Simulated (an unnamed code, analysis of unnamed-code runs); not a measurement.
# Charge state +1 of Zn_Mg in MgO (Fm-3m)

Wanted: the geometry of Zn_Mg at charge +1 in MgO (Fm-3m), and the states that it brings. We take a cell of 54 host atoms with 1 Mg taken out and 1 Zn put in.

Method: plane-wave PAW DFT, PBEsol; relaxation and single points of a defect supercell at fixed charge in a uniform background, in the unnamed code.

**1. The starting structure**

The cell holds 54 atoms: 26 Mg, 27 O and 1 Zn. Cell: a = 8.941 Å, b = 8.941 Å, c = 8.941 Å, α = 60.0°, β = 60.0°, γ = 60.0°. It derives from MgO (space group Fm-3m). Nearest the centre at fractional (0.667, 0.667, 0.333): Zn51 at 0.00 Å, O28 at 2.11 Å, O34 at 2.11 Å, O32 at 2.11 Å, O44 at 2.11 Å, O46 at 2.11 Å, O50 at 2.11 Å, Mg45 at 2.98 Å. The cell carries charge +1.

The host's dielectric constants go in as inputs: 3.24 for the electrons alone, 10.37 with the ions, from a response run on this crystal (DFPT, PBEsol) at that run's own cell.

The cell's shortest repeat is 8.9 Å.

Spin is on, and the cell's moment is fixed at 1 μB.

**2. Geometry, PBEsol**

Random displacements of about 0.05 Å break the site symmetry at the start, so that the relaxation can reach a distorted minimum if there is one. Forces are taken at the zone centre alone. The cell holds 1 electron fewer than the neutral one, with a uniform background that keeps it neutral on the whole. The electron count is odd, so at least one spin is unpaired; this run locks the moment at 1 μB.

qp1_M1.relax_smeared/input.yaml

```yaml
crystal:
  lattice:
    - [0.0, 6.32229854, 6.32229854]
    - [6.32229854, 0.0, 6.32229854]
    - [6.32229854, 6.32229854, 0.0]
  atoms:
    - { symbol: Mg, position: [0.0, 0.0, 0.0] }
    - { symbol: O, position: [0.16666667, 0.16666667, 0.16666667] }
    - { symbol: Mg, position: [0.0, 0.0, 0.33333333] }
    - { symbol: O, position: [0.16666667, 0.16666667, 0.5] }
    - { symbol: Mg, position: [0.0, 0.0, 0.66666667] }
    - { symbol: O, position: [0.16666667, 0.16666667, 0.83333333] }
    - { symbol: Mg, position: [0.0, 0.33333333, 0.0] }
    - { symbol: O, position: [0.16666667, 0.5, 0.16666667] }
    - { symbol: Mg, position: [0.0, 0.33333333, 0.33333333] }
    - { symbol: O, position: [0.16666667, 0.5, 0.5] }
    - { symbol: Mg, position: [0.0, 0.33333333, 0.66666667] }
    - { symbol: O, position: [0.16666667, 0.5, 0.83333333] }
    - { symbol: Mg, position: [0.0, 0.66666667, 0.0] }
    - { symbol: O, position: [0.16666667, 0.83333333, 0.16666667] }
    - { symbol: Mg, position: [0.0, 0.66666667, 0.33333333] }
    - { symbol: O, position: [0.16666667, 0.83333333, 0.5] }
    - { symbol: Mg, position: [0.0, 0.66666667, 0.66666667] }
    - { symbol: O, position: [0.16666667, 0.83333333, 0.83333333] }
    - { symbol: Mg, position: [0.33333333, 0.0, 0.0] }
    - { symbol: O, position: [0.5, 0.16666667, 0.16666667] }
    - { symbol: Mg, position: [0.33333333, 0.0, 0.33333333] }
    - { symbol: O, position: [0.5, 0.16666667, 0.5] }
    - { symbol: Mg, position: [0.33333333, 0.0, 0.66666667] }
    - { symbol: O, position: [0.5, 0.16666667, 0.83333333] }
    - { symbol: Mg, position: [0.33333333, 0.33333333, 0.0] }
    - { symbol: O, position: [0.5, 0.5, 0.16666667] }
    - { symbol: Mg, position: [0.33333333, 0.33333333, 0.33333333] }
    - { symbol: O, position: [0.5, 0.5, 0.5] }
    - { symbol: Mg, position: [0.33333333, 0.33333333, 0.66666667] }
    - { symbol: O, position: [0.5, 0.5, 0.83333333] }
    - { symbol: Mg, position: [0.33333333, 0.66666667, 0.0] }
    - { symbol: O, position: [0.5, 0.83333333, 0.16666667] }
    - { symbol: Mg, position: [0.33333333, 0.66666667, 0.33333333] }
    - { symbol: O, position: [0.5, 0.83333333, 0.5] }
    - { symbol: Mg, position: [0.33333333, 0.66666667, 0.66666667] }
    - { symbol: O, position: [0.5, 0.83333333, 0.83333333] }
    - { symbol: Mg, position: [0.66666667, 0.0, 0.0] }
    - { symbol: O, position: [0.83333333, 0.16666667, 0.16666667] }
    - { symbol: Mg, position: [0.66666667, 0.0, 0.33333333] }
    - { symbol: O, position: [0.83333333, 0.16666667, 0.5] }
    - { symbol: Mg, position: [0.66666667, 0.0, 0.66666667] }
    - { symbol: O, position: [0.83333333, 0.16666667, 0.83333333] }
    - { symbol: Mg, position: [0.66666667, 0.33333333, 0.0] }
    - { symbol: O, position: [0.83333333, 0.5, 0.16666667] }
    - { symbol: Mg, position: [0.66666667, 0.33333333, 0.33333333] }
    - { symbol: O, position: [0.83333333, 0.5, 0.5] }
    - { symbol: Mg, position: [0.66666667, 0.33333333, 0.66666667] }
    - { symbol: O, position: [0.83333333, 0.5, 0.83333333] }
    - { symbol: Mg, position: [0.66666667, 0.66666667, 0.0] }
    - { symbol: O, position: [0.83333333, 0.83333333, 0.16666667] }
    - { symbol: Zn, position: [0.66666667, 0.66666667, 0.33333333] }
    - { symbol: O, position: [0.83333333, 0.83333333, 0.5] }
    - { symbol: Mg, position: [0.66666667, 0.66666667, 0.66666667] }
    - { symbol: O, position: [0.83333333, 0.83333333, 0.83333333] }
  host:
    repeats: [3, 3, 3]
    atoms:
      - { symbol: Mg, position: [0.0, 0.0, 0.0] }
      - { symbol: O, position: [0.5, 0.5, 0.5] }
total_charge: 1
basis:
  ecutwfc: 420
  xc_grid: 2
hamiltonian:
  xc: pbesol
  pseudopotentials: { kind: paw, paw: { folder: soft_1 }, xc_functional: pbe }
kpoints:
  mp_grid: { grid: [1, 1, 1] }
magnetization:
  spin_polarized: true
  initial_magnetization: 1
  spin_locking: { lock_magnetization: hard }
scf:
  occupations: { method: fermi_dirac, width: 0.01 }
  max_iter: 60
output:
  forces: true
  charged_corrections:
    epsilon: 3.24
    static_epsilon: 10.37
    defect_position: [0.666667, 0.666667, 0.333333]
relax:
  f_tol: 0.01
  max_steps: 80
  random_displacement: { amplitude: 0.05, seed: 6687 }
checkpoint:
  write: "../qp1_M1.relax_smeared.run"
  compress: false
  write_wavefunctions: true
  write_every: 100000
```

Command:

```
dft run input.yaml --threads 4 --pin off --max-ram 7536MiB --backend cpu --events-out ev --progress --plain --runs-dir out
```

Numbers of over 12 decimals in the logs are rounded to 6 here.

Output:

```text
[... repeated set-up lines and file paths are left out, and long positions are rounded to six places ...]
Engine: dft, aarch64-unknown-linux-gnu
Pseudopotentials: kind: paw
Pseudopotential: Mg, paw, valence charge 10, recommended cutoff 420 eV (normal), soft_1/Mg.paw
Pseudopotential: O, paw, valence charge 6, recommended cutoff 420 eV (normal), soft_1/O.paw
Pseudopotential: Zn, paw, valence charge 12, recommended cutoff 420 eV (normal), soft_1/Zn.paw
Functional definition: PBEsol
  exchange = pbesol_x
  correlation = pbesol_c
Crystal: 54 atoms, lattice volume = 505.423 Å³
Basis set: ecut = 420 eV, 9841 PW (Γ), exchange–correlation on 120×120×120 points (8 copies of the dense FFT grid, shifted against one another)
Bands: 271, of which v1, the nominal top of the filled ones, is band 217 counted from 1 (216 counted from 0)
Symmetry: 1 space group operations
k-points: 1
Non-local potential: Mg, projectors of the file, l = 0: 3, l = 1: 2, l = 2: 1
Non-local potential: O, projectors of the file, l = 0: 2, l = 1: 2, l = 2: 1
Non-local potential: Zn, projectors of the file, l = 0: 2, l = 1: 2, l = 2: 3, l = 3: 1
PAW form: soft (Blöchl's): semilocal exchange-correlation on the pseudo side does not see the compensation charge
PAW frozen core: Mg, regenerated for the run's functional, and the local potential with it (the file was generated under x = pbe(κ = 0.804, μ = 0.219515), c = pbe(β = 0.066725))
PAW frozen core: O, regenerated for the run's functional, and the local potential with it (the file was generated under x = pbe(κ = 0.804, μ = 0.219515), c = pbe(β = 0.066725))
PAW frozen core: Zn, regenerated for the run's functional, and the local potential with it (the file was generated under x = pbe(κ = 0.804, μ = 0.219515), c = pbe(β = 0.066725))
PAW one-centre angular grid: Mg, 110 points (default); XC on 64 Gauss nodes
PAW one-centre angular grid: O, 110 points (default); XC on 64 Gauss nodes
PAW one-centre angular grid: Zn, 590 points (default); XC on 64 Gauss nodes
Initial density: superposition of atomic densities (chi_scale 0.1, normalization cell, long waves kept (reshape's long-wave potential 0.04 eV rms))
Starting moments: Σ|m| = 1 μB on 54 of 54 sites
Initial wavefunctions: pseudopotential atomic-orbital guess
Functional: x = pbesol(κ = 0.804, μ = 0.123457), c = pbesol(β = 0.046)
SCF iter   1: F=—  HF=-68221.165290 eV  |F-HF|=—  |Δ(HF+E_count)|=         —  Δρ=4.27e-2 (↑3.77e-2 ↓4.27e-2)  dr2=1.80e1  dr2_m=2.40e-1  M=1.000 μB ∫|m|=1.042 μB  β_m=0.30  ethr=3.10e-3  ⟨swp⟩=6.0  Hψ=2262  notcnv=0
preconditioner: auto → Resta (q_TF=auto, 2.659 Å⁻¹)  ε∞=3.6  [insulator: Δε(μ)=0.074 eV  Ē_g=15.375 eV  σ=0.010 eV  W_gap=0.95  n_scr=168 (ndim 8)  ℏωp=24.8 eV  f_vac=0.000  D(μ)=4.63/eV (n_scr^D=14)  ε∞_Penn≈3.6]
spin=Collinear: Resta preconditioning applied to the charge; magnetization (m = ρ↑ − ρ↓) channel mixes plain (no charge-response kernel on spin).
SCF iter   2: F=—  HF=-68219.451536 eV  |F-HF|=—  |Δ(HF+E_count)|=    1.71e0  Δρ=2.99e-2 (↑2.58e-2 ↓2.99e-2)  dr2=9.50e0  dr2_m=1.84e-1  M=1.000 μB ∫|m|=1.068 μB  β_m=0.53  ethr=3.10e-3  ⟨swp⟩=2.0  Hψ=814  notcnv=0  defer=88
SCF iter   3: F=—  HF=-68219.937457 eV  |F-HF|=—  |Δ(HF+E_count)|=   4.86e-1  Δρ=2.56e-2 (↑1.36e-2 ↓2.56e-2)  dr2=6.53e0  dr2_m=3.12e-1  M=1.000 μB ∫|m|=1.102 μB  β_m=0.50  ethr=2.19e-3  ⟨swp⟩=2.5  Hψ=817  notcnv=0  defer=90
SCF iter   4: F=—  HF=-68219.580853 eV  |F-HF|=—  |Δ(HF+E_count)|=   3.57e-1  Δρ=1.31e-2 (↑3.77e-3 ↓1.31e-2)  dr2=1.27e0  dr2_m=1.74e-1  M=1.000 μB ∫|m|=1.130 μB  β_m=0.56  ethr=1.51e-3  ⟨swp⟩=2.0  Hψ=678  notcnv=0  defer=90
SCF iter   5: F=—  HF=-68219.507217 eV  |F-HF|=—  |Δ(HF+E_count)|=   7.36e-2  Δρ=1.35e-2 (↑3.90e-3 ↓1.35e-2)  dr2=1.30e0  dr2_m=1.72e-1  M=1.000 μB ∫|m|=1.132 μB  β_m=0.51  ethr=2.93e-4  ⟨swp⟩=3.0  Hψ=674  notcnv=0  defer=90
SCF iter   6: F=—  HF=-68219.453886 eV  |F-HF|=—  |Δ(HF+E_count)|=   5.33e-2  Δρ=6.58e-3 (↑1.97e-3 ↓6.58e-3)  dr2=3.01e-1  dr2_m=5.29e-2  M=1.000 μB ∫|m|=1.103 μB  β_m=0.51  ethr=2.93e-4  ⟨swp⟩=2.0  Hψ=814  notcnv=0  defer=90
SCF iter   7: F=—  HF=-68219.430572 eV  |F-HF|=—  |Δ(HF+E_count)|=   2.33e-2  Δρ=3.23e-3 (↑9.69e-4 ↓3.23e-3)  dr2=8.25e-2  dr2_m=1.24e-2  M=1.000 μB ∫|m|=1.096 μB  β_m=0.52  ethr=6.95e-5  ⟨swp⟩=3.0  Hψ=643  notcnv=0  defer=90
SCF iter   8: F=—  HF=-68219.430470 eV  |F-HF|=—  |Δ(HF+E_count)|=   1.02e-4  Δρ=4.58e-3 (↑4.28e-4 ↓4.58e-3)  dr2=1.42e-1  dr2_m=2.31e-2  M=1.000 μB ∫|m|=1.104 μB  β_m=0.48  ethr=1.91e-5  ⟨swp⟩=2.0  Hψ=727  notcnv=0  defer=90
SCF iter   9: F=—  HF=-68219.427306 eV  |F-HF|=—  |Δ(HF+E_count)|=   3.16e-3  Δρ=1.99e-3 (↑2.74e-4 ↓1.99e-3)  dr2=2.56e-2  dr2_m=4.26e-3  M=1.000 μB ∫|m|=1.097 μB  β_m=0.55  ethr=1.91e-5  ⟨swp⟩=2.0  Hψ=459  notcnv=0  defer=90
SCF iter  10: F=—  HF=-68219.427512 eV  |F-HF|=—  |Δ(HF+E_count)|=   2.06e-4  Δρ=1.44e-3 (↑2.48e-4 ↓1.44e-3)  dr2=1.41e-2  dr2_m=2.07e-3  M=1.000 μB ∫|m|=1.094 μB  β_m=0.40  ethr=5.91e-6  ⟨swp⟩=2.0  Hψ=556  notcnv=0  defer=90
SCF iter  11: F=—  HF=-68219.426934 eV  |F-HF|=—  |Δ(HF+E_count)|=   5.78e-4  Δρ=1.01e-3 (↑1.29e-4 ↓1.01e-3)  dr2=6.92e-3  dr2_m=1.12e-3  M=1.000 μB ∫|m|=1.094 μB  β_m=0.36  ethr=3.26e-6  ⟨swp⟩=2.0  Hψ=498  notcnv=0  defer=90
SCF iter  12: F=—  HF=-68219.426729 eV  |F-HF|=—  |Δ(HF+E_count)|=   2.06e-4  Δρ=3.15e-4 (↑5.00e-5 ↓3.15e-4)  dr2=6.95e-4  dr2_m=1.12e-4  M=1.000 μB ∫|m|=1.094 μB  β_m=0.37  ethr=1.60e-6  ⟨swp⟩=1.0  Hψ=452  notcnv=0  defer=90
SCF iter  13: F=—  HF=-68219.426039 eV  |F-HF|=—  |Δ(HF+E_count)|=   6.90e-4  Δρ=7.41e-5 (↑3.05e-5 ↓7.41e-5)  dr2=4.23e-5  dr2_m=5.97e-6  M=1.000 μB ∫|m|=1.095 μB  β_m=0.37  ethr=1.60e-7  ⟨swp⟩=1.0  Hψ=452  notcnv=0  defer=90
SCF iter  14: F=—  HF=-68219.426041 eV  |F-HF|=—  |Δ(HF+E_count)|=   1.57e-6  Δρ=6.63e-5 (↑1.91e-5 ↓6.63e-5)  dr2=2.30e-5  dr2_m=6.14e-6  M=1.000 μB ∫|m|=1.095 μB  β_m=0.39  ethr=9.76e-9  ⟨swp⟩=2.0  Hψ=639  notcnv=0  defer=90
SCF iter  15: F=—  HF=-68219.426042 eV  |F-HF|=—  |Δ(HF+E_count)|=   1.03e-6  Δρ=4.90e-5 (↑1.12e-5 ↓4.90e-5)  dr2=1.67e-5  dr2_m=2.38e-6  M=1.000 μB ∫|m|=1.095 μB  β_m=0.32  ethr=5.30e-9  ⟨swp⟩=2.0  Hψ=535  notcnv=0  defer=90
SCF iter  16: F=—  HF=-68219.426041 eV  |F-HF|=—  |Δ(HF+E_count)|=   5.19e-7  Δρ=3.19e-5 (↑6.21e-6 ↓3.19e-5)  dr2=6.89e-6  dr2_m=1.08e-6  M=1.000 μB ∫|m|=1.095 μB  β_m=0.32  ethr=3.86e-9  ⟨swp⟩=1.0  Hψ=452  notcnv=0  defer=90
SCF iter  17: F=—  HF=-68219.426041 eV  |F-HF|=—  |Δ(HF+E_count)|=   1.54e-7  Δρ=5.26e-6 (↑2.62e-6 ↓5.26e-6)  dr2=1.91e-7  dr2_m=3.35e-8  M=1.000 μB ∫|m|=1.095 μB  β_m=0.39  ethr=5.77e-10  ⟨swp⟩=2.0  Hψ=1225  notcnv=0
[...]
relax step   4: F+E_penalty+E_count = -68220.13680510 eV  Δ(F+E_penalty+E_count) = -1.056e-3 eV  max|allowed force component| = 1.324e-2 eV/Å  Δτ_max = 0.0050 Å  (14 SCF iters, dr2 threshold 1.21e-7 eV, accepted)
SCF iter   1: F=—  HF=-68220.139405 eV  |F-HF|=—  |Δ(HF+E_count)|=         —  Δρ=3.13e-3 (↑7.17e-5 ↓3.13e-3)  dr2=6.79e-2  dr2_m=1.14e-2  M=1.000 μB ∫|m|=1.100 μB  β_m=0.30  ethr=2.80e-5  ⟨swp⟩=4.0  Hψ=900  notcnv=0  defer=90
SCF iter   2: F=—  HF=-68220.159625 eV  |F-HF|=—  |Δ(HF+E_count)|=   2.02e-2  Δρ=7.61e-3 (↑5.79e-4 ↓7.61e-3)  dr2=4.19e-1  dr2_m=5.94e-2  M=1.000 μB ∫|m|=1.109 μB  β_m=0.19  ethr=1.57e-5  ⟨swp⟩=2.0  Hψ=814  notcnv=0  defer=90  recentre
SCF iter   3: F=—  HF=-68220.137783 eV  |F-HF|=—  |Δ(HF+E_count)|=   2.18e-2  Δρ=8.67e-4 (↑1.27e-4 ↓8.67e-4)  dr2=5.42e-3  dr2_m=6.88e-4  M=1.000 μB ∫|m|=1.091 μB  β_m=0.24  ethr=1.57e-5  ⟨swp⟩=2.0  Hψ=642  notcnv=0  defer=90
SCF iter   4: F=—  HF=-68220.137669 eV  |F-HF|=—  |Δ(HF+E_count)|=   1.14e-4  Δρ=4.85e-4 (↑7.07e-5 ↓4.85e-4)  dr2=1.57e-3  dr2_m=3.05e-4  M=1.000 μB ∫|m|=1.093 μB  β_m=0.18  ethr=1.25e-6  ⟨swp⟩=1.0  Hψ=452  notcnv=0  defer=90
SCF iter   5: F=—  HF=-68220.137727 eV  |F-HF|=—  |Δ(HF+E_count)|=   5.84e-5  Δρ=8.11e-4 (↑4.27e-5 ↓8.11e-4)  dr2=4.54e-3  dr2_m=7.94e-4  M=1.000 μB ∫|m|=1.093 μB  β_m=0.18  ethr=3.63e-7  ⟨swp⟩=1.0  Hψ=452  notcnv=0  defer=90  recentre
SCF iter   6: F=—  HF=-68220.137614 eV  |F-HF|=—  |Δ(HF+E_count)|=   1.13e-4  Δρ=9.66e-5 (↑2.12e-5 ↓9.66e-5)  dr2=6.34e-5  dr2_m=8.89e-6  M=1.000 μB ∫|m|=1.092 μB  β_m=0.28  ethr=3.63e-7  ⟨swp⟩=1.0  Hψ=452  notcnv=0  defer=90
SCF iter   7: F=—  HF=-68220.136948 eV  |F-HF|=—  |Δ(HF+E_count)|=   6.67e-4  Δρ=4.06e-5 (↑1.18e-5 ↓4.06e-5)  dr2=1.10e-5  dr2_m=1.56e-6  M=1.000 μB ∫|m|=1.092 μB  β_m=0.42  ethr=1.46e-8  ⟨swp⟩=1.0  Hψ=452  notcnv=0  defer=90
SCF iter   8: F=—  HF=-68220.136951 eV  |F-HF|=—  |Δ(HF+E_count)|=   2.76e-6  Δρ=1.41e-4 (↑6.08e-6 ↓1.41e-4)  dr2=1.33e-4  dr2_m=2.26e-5  M=1.000 μB ∫|m|=1.092 μB  β_m=0.29  ethr=2.55e-9  ⟨swp⟩=2.0  Hψ=621  notcnv=0  defer=90  recentre
SCF iter   9: F=—  HF=-68220.136948 eV  |F-HF|=—  |Δ(HF+E_count)|=   2.34e-6  Δρ=7.52e-5 (↑4.25e-6 ↓7.52e-5)  dr2=3.72e-5  dr2_m=6.51e-6  M=1.000 μB ∫|m|=1.092 μB  β_m=0.22  ethr=2.55e-9  ⟨swp⟩=2.0  Hψ=455  notcnv=0  defer=90
SCF iter  10: F=—  HF=-68220.136947 eV  |F-HF|=—  |Δ(HF+E_count)|=   8.45e-7  Δρ=9.65e-6 (↑3.47e-6 ↓9.65e-6)  dr2=5.60e-7  dr2_m=1.01e-7  M=1.000 μB ∫|m|=1.092 μB  β_m=0.26  ethr=2.55e-9  ⟨swp⟩=1.0  Hψ=452  notcnv=0  defer=90
SCF iter  11: F=-68220.136947 eV  HF=-68220.136947 eV  |F-HF|=5.60e-8  |Δ(HF+E_count)|=   2.03e-8  Δρ=2.84e-6 (↑1.86e-6 ↓2.84e-6)  dr2=7.14e-8  dr2_m=3.60e-9  M=1.000 μB ∫|m|=1.092 μB  ethr=2.31e-11  ⟨swp⟩=2.0  Hψ=1641  notcnv=0
SCF 5 converged in 11 iterations: F = -68220.136947 eV  dr2 = 7.14e-8
relax step   5: F+E_penalty+E_count = -68220.13694740 eV  Δ(F+E_penalty+E_count) = -1.423e-4 eV  max|allowed force component| = 1.789e-3 eV/Å  Δτ_max = 0.0019 Å  (11 SCF iters, accepted)
NSCF: frozen V_eff on 1 k-points
the band table was solved once a step of the walk had ended and its energy, with any forces and stress, was formed, with the checks that follow a solve (2041 applications of the Hamiltonian). They found nothing against the state; [...]
SCF converged after 11 iterations
Stability checked in part: among states of this total moment the steps that led to this state did not find it unstable. No probe was made; neither looks for a lower state of another moment (fixed_total_moment; see scf.lower_state_search)
Magnetization: 1.0000 μB (217.0000 up, 216.0000 down)
Absolute magnetization: 1.0913 μB (∫|ρ↑−ρ↓|, with the PAW one-centre terms)
Spin contamination: 0.0005 ħ² per cell (⟨S²⟩ above its minimum at these occupations)
Per-site moments (μB) at R_I (Å): [(0.000421227, 0.863706), (0.026561, 0.868552), (-0.00012193, 0.869754), [... 51 left out ...]
Free energy (F): -68220.136947 eV
Harris-Foulkes:  -68220.136947 eV  (|F-HF|=5.60e-8)
Internal energy: -68220.112527 eV  (E = F + TS)
E sigma→0 (E₀):  -68220.124737 eV
Entropy (-TS):   -0.024420 eV (-0.452 meV/atom)
Fermi energy:    8.041928 (↑ 10.216130, ↓ 8.041928) eV
--- Per-component energies (eV) ---
  E_band       = -7550.702977
  E_kinetic    = 6617.332960
  E_local      = -45941.188292  (includes V_loc(G=0)·N_el)
  E_nonlocal   = 7316.201263
  E_hartree    = 15289.002703
  E_xc         = -2720.732498
  E_vxc        = -3455.236114  (∫ρ·V_xc dr)
  E_paw        = -13624.300304  (= ΣΔE_a)
  E_vpaw       = -2665.840926  (= ΣTr[D̂ρ^β])
  E_aug_tail   = 0.019565  (compensation charges beyond the density's cutoff)
  E_ewald      = -35159.728474
  E_core_change = 3.280550  (= ΣΔE_core)
  E_smearing   = -0.024420  (= −TS)
  E_closure    = -0.000000  (closes the sum)
  E_deformation_potential = 18.226705  (in the stress; not in F)
  Σ components = -68220.136947   (vs F -68220.136947, Δ=0.00e0)
--- Forces (eV/Å), atoms counted from 1 ---
  atom   1  Mg     0.00007422     0.00067970     0.00046007
  atom   2  O     -0.00086888    -0.00091437     0.00012593
  [... 25 atoms left out ...]
  atom  28  O      0.00000089    -0.00016593    -0.00028836
  [... 3 atoms left out ...]
  atom  32  O      0.00011846    -0.00032677    -0.00017828
  [... 1 atom left out ...]
  atom  34  O      0.00028361    -0.00012547    -0.00014531
  atom  35  Mg     0.00049442    -0.00093292    -0.00079759
  [... 8 atoms left out ...]
  atom  44  O     -0.00029383    -0.00008684    -0.00018754
  [... 1 atom left out ...]
  atom  46  O      0.00008870     0.00031991    -0.00017210
  atom  47  Mg    -0.00080178     0.00031270    -0.00070747
  [... 2 atoms left out ...]
  atom  50  O      0.00002200    -0.00012795     0.00028884
  atom  51  Zn    -0.00002844    -0.00014898     0.00039813
  [... 1 atom left out ...]
  atom  53  Mg     0.00057824     0.00043437     0.00059328
  [... 1 atom left out ...]
  max |Σ_I F_I| component: 1.65e-5 eV/Å
--- Charged-cell corrections in eV (Makov–Payne, q = +1.000 e, ε = 10.370) ---
  F (periodic)     = -68220.136947  (uncorrected; the corrections below are reported, never added to it)
  E_corr1          = +0.251747  (monopole, q²α_M/2εL)
  F Makov-Payne    = -68219.885200  (F + E_corr1; no measured alignment; for a localised charge, not one spread in a band: unchecked)
  no potential alignment in this run, which stands beside a crystal: run the host's input off dft write-host-input, and read the two finished runs by dft place-levels (neither reads a slab, a wire or a sheet, whose cell leaves a vacuum)
--- Band table (eV) ---
  k-point 0 ↑: bands = ["-63.8946", "-63.8914", "-63.8913", "-63.8912", [... 263 left out ...] "20.2149", "20.2894", "20.2895", "20.2895"]
  k-point 0 ↓: bands = ["-63.8945", "-63.8913", "-63.8912", "-63.8912", [... 263 left out ...] "20.2253", "20.3060", "20.3061", "20.3061"]
--- Relaxed structure (5 steps of the walk, 5 accepted, 0 SCFs on fresh bases) ---
  F+E_penalty+E_count = -68220.13694740 eV   max|allowed force component| = 1.789e-3 eV/Å
  atoms:
    - { symbol: Mg, position: [0.001972, 0.000495, -0.001150] }
    - { symbol: O, position: [0.167570, 0.166081, 0.166298] }
    [... 25 atoms left out ...]
    - { symbol: O, position: [0.500783, 0.499292, 0.500055] }
    [... 3 atoms left out ...]
    - { symbol: O, position: [0.500778, 0.832877, 0.166464] }
    [... 1 atom left out ...]
    - { symbol: O, position: [0.500772, 0.832881, 0.500066] }
    - { symbol: Mg, position: [0.333699, 0.666084, 0.667143] }
    [... 8 atoms left out ...]
    - { symbol: O, position: [0.834369, 0.499284, 0.166463] }
    [... 1 atom left out ...]
    - { symbol: O, position: [0.834366, 0.499285, 0.500063] }
    - { symbol: Mg, position: [0.667570, 0.332209, 0.667144] }
    [... 2 atoms left out ...]
    - { symbol: O, position: [0.834357, 0.832870, 0.166477] }
    - { symbol: Zn, position: [0.667568, 0.666077, 0.333269] }
    [... 1 atom left out ...]
    - { symbol: Mg, position: [0.667567, 0.666081, 0.667142] }
    [... 1 atom left out ...]
```

Run time: 58 s. Hardware: 4 threads of Arm Neoverse V1, shared host; peak memory 1.1 GiB.

The steps of the relaxation:

| step | energy less that of the first step (eV) | largest force component (eV/Å) |
| --- | --- | --- |
| 1 | 0.0000 | 0.8032 |
| 2 | -0.4566 | 0.5348 |
| 3 | -0.7097 | 0.0440 |
| 4 | -0.7108 | 0.0132 |
| 5 | -0.7109 | 0.0018 |

The atoms that moved most (Å, from the sites as typed, ahead of the random displacement, the mean shift of all atoms taken out):

| atom | dx | dy | dz | length |
| --- | --- | --- | --- | --- |
| Mg29 | 0.000 | 0.000 | -0.014 | 0.014 |
| Mg19 | 0.000 | -0.014 | 0.000 | 0.014 |
| Mg1 | 0.000 | 0.000 | 0.014 | 0.014 |
| Mg7 | -0.014 | 0.000 | 0.000 | 0.014 |
| Mg23 | 0.014 | 0.000 | 0.000 | 0.014 |
| Mg11 | 0.000 | 0.014 | 0.000 | 0.014 |

The largest force component ends at 0.0018 eV/Å, within the tolerance of 0.01 eV/Å. The energy fell by 0.71 eV, counted from the randomly displaced start.

Neighbours of Zn51 at the end:

| atom | distance (Å) |
| --- | --- |
| O28 | 2.109 |
| O50 | 2.109 |
| O46 | 2.109 |
| O32 | 2.109 |
| O44 | 2.109 |
| O34 | 2.109 |
| Mg45 | 2.985 |
| Mg47 | 2.985 |
| Mg35 | 2.985 |
| Mg33 | 2.985 |
| Mg9 | 2.985 |
| Mg53 | 2.985 |
| Mg15 | 2.985 |
| Mg21 | 2.985 |
| Mg13 | 2.985 |
| Mg39 | 2.985 |

[end of part 1 of 2]

[Logs are printed without paths, hosts, clocks, repeated set-up lines and the standing remarks that a program may print on its own settings, such as how far it seeks lower states.]

[Hosts, paths, dates, database ids (printed as entryN), source tags and the programs' standing remarks are cut or masked in the printed files.]

[A defect's name tells the site on which it was built; relaxed atoms can leave that site.]

[For some hosts the program warned that the k-mesh of the response run may be too coarse for force constants and the static dielectric constant; such warnings are not shown here.]
